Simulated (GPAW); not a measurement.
# AlP (F-43m): G0W0 with GPAW, start to end, part 2 of 2

Wanted: ground state, empty states, screening and self-energy for AlP (F-43m).

GPAW 26.7.0; PBE and many-body steps on it, plane waves. Known limits of the many-body steps: not at the basis limit.

So far. Step 3 (Bands along the symmetry lines): The gap is 1.591 eV, as in the run before at this level. Step 4 (Empty states on the mesh, 6×6×6 mesh, 225 bands): On this mesh the gap is 1.591 eV.

## (5) Screening and self-energy, 6×6×6 mesh, 215 bands, screening to 175 eV

Now the one-shot GW correction: screening in the RPA, then the self-energy of the levels asked for.

This step: G0W0 on PBE, plane waves, PAW.

File run.py:

```python
import json
import numpy as np
from gpaw.mpi import world
from gpaw.response.g0w0 import G0W0

gw = G0W0('full.gpw',
    filename='gw',
    kpts=[0, 12],
    bands=(2, 6),
    ecut=175,
    nbands=215,
    integrate_gamma='WS',
    ppa=True)
gw.calculate()
res = {mode: {k: v for k, v in r.items() if k != 'sigma_eskwn'}
       for mode, r in gw.all_results.items()}

if world.rank == 0:
    with open('result.json', 'w') as f:
        json.dump(res, f, default=lambda x: x.tolist())
```

Launch:

```sh
$ mpirun -n 8 gpaw python run.py
```

Numbers of over 12 decimals in the logs are rounded to 6 here.

What it wrote:

```text
Using integrator: PointIntegrator
FrequencyGridDescriptor(from 0.000+0.000j to 0.000+27.211j eV, 2 points)
Nonperiodic BCs:  [False False False]
Using integrator: PointIntegrator
FrequencyGridDescriptor(from 0.000+0.000j to 0.000+27.211j eV, 2 points)
Nonperiodic BCs:  [False False False]
  ___  _ _ _
 |   || | | |
 | | || | | |
 |__ ||_____|
 |___|

BZ k-points: Symmetries present (total): 24

  [... matrices ...]
216 k-points: 6 x 6 x 6 Monkhorst-Pack grid + [1/12,1/12,1/12]
16 k-points in the irreducible part of the Brillouin zone
       k-points in crystal coordinates                weights
   0:     0.00000000    0.00000000    0.00000000          1/216
   1:     0.16666667    0.16666667    0.00000000          6/216
   2:     0.16666667    0.16666667    0.16666667          8/216
   3:     0.33333333    0.16666667    0.16666667         12/216
   4:     0.33333333    0.33333333   -0.33333333         12/216
   5:     0.33333333    0.33333333    0.00000000          6/216
   6:     0.33333333    0.33333333    0.16666667         24/216
   7:     0.33333333    0.33333333    0.33333333          8/216
   8:     0.50000000    0.33333333   -0.33333333         24/216
   9:     0.50000000    0.33333333   -0.16666667         12/216
          ...
  15:     0.50000000    0.50000000    0.50000000          4/216

Distributing spins, k-points and bands (1 x 2 x 4) over 8 processes
Number of blocks: 1

Quasi particle states:
k-points (IBZ indices): [0, 12]
Band range: (2, 6)
  [... matrices ...]
Computational parameters:
Plane wave cut-off: 175 eV
Number of bands: 215
Coulomb cutoff: None
Broadening: 0.1 eV

fxc modes: GW
Kernel: RPA
Using Godby-Needs plasmon-pole approximation:
  Fitting energy: i*E0, E0 = 1.000 Hartree
Summing all q:

Calculating screened Coulomb potential
No Coulomb truncation
FrequencyGridDescriptor(from 0.000+0.000j to 0.000+27.211j eV, 2 points)
Removing empty qpoint cache files...

Calculating chi0 body with:
    Ground state adapter containing:
    Number of spins: 1
    Number of kpoints: 216
    Number of irreducible kpoints: 16
    Number of completely occupied states: 4
    Number of partially occupied states: 4
    Occupied states memory: 0.48828125 M / cpu

    Linear response parametrization:
    q_c: [1.3877787807814457e-17, 1.3877787807814457e-17, 1.3877787807814457e-17]
    Number of frequency points: 2
    Planewave cutoff: 175.0
    Number of bands: 215
    Number of planewaves: 181
    Broadening (eta): 1e-06
    comm.size: 8
    kncomm.size: 8
    blockcomm.size: 1

    Memory estimate of potentially large arrays:
        chi0_wGG: 0.999786 M / cpu
Integrating chi0 body.

Symmetries of q_c:
    Direct symmetries (Uq -> q): 24
    Indirect symmetries (TUq -> q): 24
In total 48 allowed symmetries.

  [... matrices ...]
16 groups of equivalent kpoints. 92.592593% reduction.

Integral kind: response function
Integrating chi0 head and wings.

Symmetries of q_c:
    Direct symmetries (Uq -> q): 24
    Indirect symmetries (TUq -> q): 24
In total 48 allowed symmetries.

  [... matrices ...]
16 groups of equivalent kpoints. 92.592593% reduction.

Integral kind: response function wings

Calculating chi0 body with:
    Ground state adapter containing:
    Number of spins: 1
    Number of kpoints: 216
    Number of irreducible kpoints: 16
    Number of completely occupied states: 4
    Number of partially occupied states: 4
[... the further q-points ...]

Results:
f:      Occupation numbers
eps:     KS-eigenvalues [eV]
vxc:     KS vxc [eV]
exx:     Exact exchange [eV]
sigma:   Self-energies [eV]
dsigma:  Self-energy derivatives
Z:       Renormalization factors
qp:      QP-energies [eV]

k-point 0 (0): (0.000, 0.000, 0.000)                GW
band       f     eps     vxc     exx   sigma  dsigma       Z      qp
                                                                   GW
   2   1.000   4.190 -13.813 -15.774   1.029  -0.295   0.772   3.471
   3   1.000   4.190 -13.813 -15.774   1.029  -0.295   0.772   3.471
   4   0.000   7.431 -13.123  -8.684  -4.160  -0.270   0.788   7.650
   5   0.000   8.739 -11.123  -6.407  -4.324  -0.276   0.784   9.046

k-point 1 (12): (0.500, 0.500, 0.000)                GW
band       f     eps     vxc     exx   sigma  dsigma       Z      qp
                                                                   GW
   2   1.000   2.100 -12.691 -15.570   1.771  -0.313   0.762   1.257
   3   1.000   2.100 -12.691 -15.570   1.771  -0.313   0.762   1.257
   4   0.000   5.782  -9.062  -5.358  -3.670  -0.250   0.800   5.809
   5   0.000   6.661 -10.172  -6.173  -3.782  -0.256   0.796   6.833
```

Wall time 99 s (8 MPI ranks of Arm Neoverse V1, shared host); peak memory 2.3 GiB; 13 min of CPU time.

This step gave:

* G0W0 gap on the points computed: 2.338 eV
* least direct G0W0 gap on the computed points: 4.179 eV
* Z at the valence top: 0.7724
* Z at the conduction bottom: 0.8002
* starting gap on the mesh: 1.591 eV
* k of the valence top: 0, 0, 0
* k of the conduction bottom: 0.5, 0.5, 0

The gap on the mesh goes from 1.59 eV to 2.34 eV, a correction of +0.75 eV.

Limits: finite bands, cutoff and mesh. v1 is the top filled band, c1 the lowest empty one. The levels before and after the correction (eV, zero at the valence-band top of each column):

|  | conduction bottom | valence top |
| --- | --- | --- |
| Kohn-Sham | 1.59 | 0.00 |
| G0W0 | 2.34 | 0.00 |

|  | level | energy (eV) |
| --- | --- | --- |
| Kohn-Sham | Γ v2-v1 | 0.000 |
| Kohn-Sham | Γ c1 | 3.240 |
| Kohn-Sham | Γ c2 | 4.548 |
| Kohn-Sham | (0.5 0.5 0) v2-v1 | -2.090 |
| Kohn-Sham | (0.5 0.5 0) c1 | 1.591 |
| Kohn-Sham | (0.5 0.5 0) c2 | 2.470 |
| G0W0 | Γ v2-v1 | 0.000 |
| G0W0 | Γ c1 | 4.179 |
| G0W0 | Γ c2 | 5.575 |
| G0W0 | (0.5 0.5 0) v2-v1 | -2.214 |
| G0W0 | (0.5 0.5 0) c1 | 2.338 |
| G0W0 | (0.5 0.5 0) c2 | 3.362 |

## (6) Where the time went

Times are wall times on 8 MPI ranks of Arm Neoverse V1, shared host, good to a factor of about two.

| step | time | share | memory (GiB) |
| --- | --- | --- | --- |
| ground state | 4 s | 4 % | 1.1 |
| bands along the symmetry lines | 3.9 s | 3 % | 0.84 |
| empty states on the mesh | 5.7 s | 5 % | 1.5 |
| screening and self-energy | 99 s | 88 % | 2.3 |

## (7) Outcome

```json
{
  "PBE gap": "1.59 eV, indirect",
  "G0W0 gap on the mesh": "2.34 eV",
  "GW settings": "6×6×6 mesh, 215 bands, screening to 175 eV, Godby-Needs plasmon pole",
  "known limits": "not at the basis limit"
}
```

G0W0 moves the gap on the mesh from 1.59 eV to 2.34 eV (+0.75 eV), with Z of 0.77 and 0.80 at the edges. Only 2 of the mesh's irreducible points were corrected, so a valley elsewhere could overtake. The dearest step here is «screening and self-energy». Bands and cutoff are finite, so the gap is not at the basis limit. The miss can reach some tenths of an eV and take either sign; the mesh is an error of its own. These stock PAW sets were not made for GW. In the G0W0 run levels were corrected at 2 k points alone, so a gap called «on the mesh» is the least over those, and an edge elsewhere would be missed.

[Paths, hosts, dates, memory and timing lines, banners, echoed tables and standing remarks are left out of the program output.]

[Logs are printed without paths, hosts, clocks, repeated set-up lines and the standing remarks that a program may print on its own settings, such as how far it seeks lower states.]

[Runs of the session that timed out or met a known fault of the program may be left out.]

[Hosts, paths, dates, database ids (printed as entryN), source tags and the programs' standing remarks are cut or masked in the printed files.]
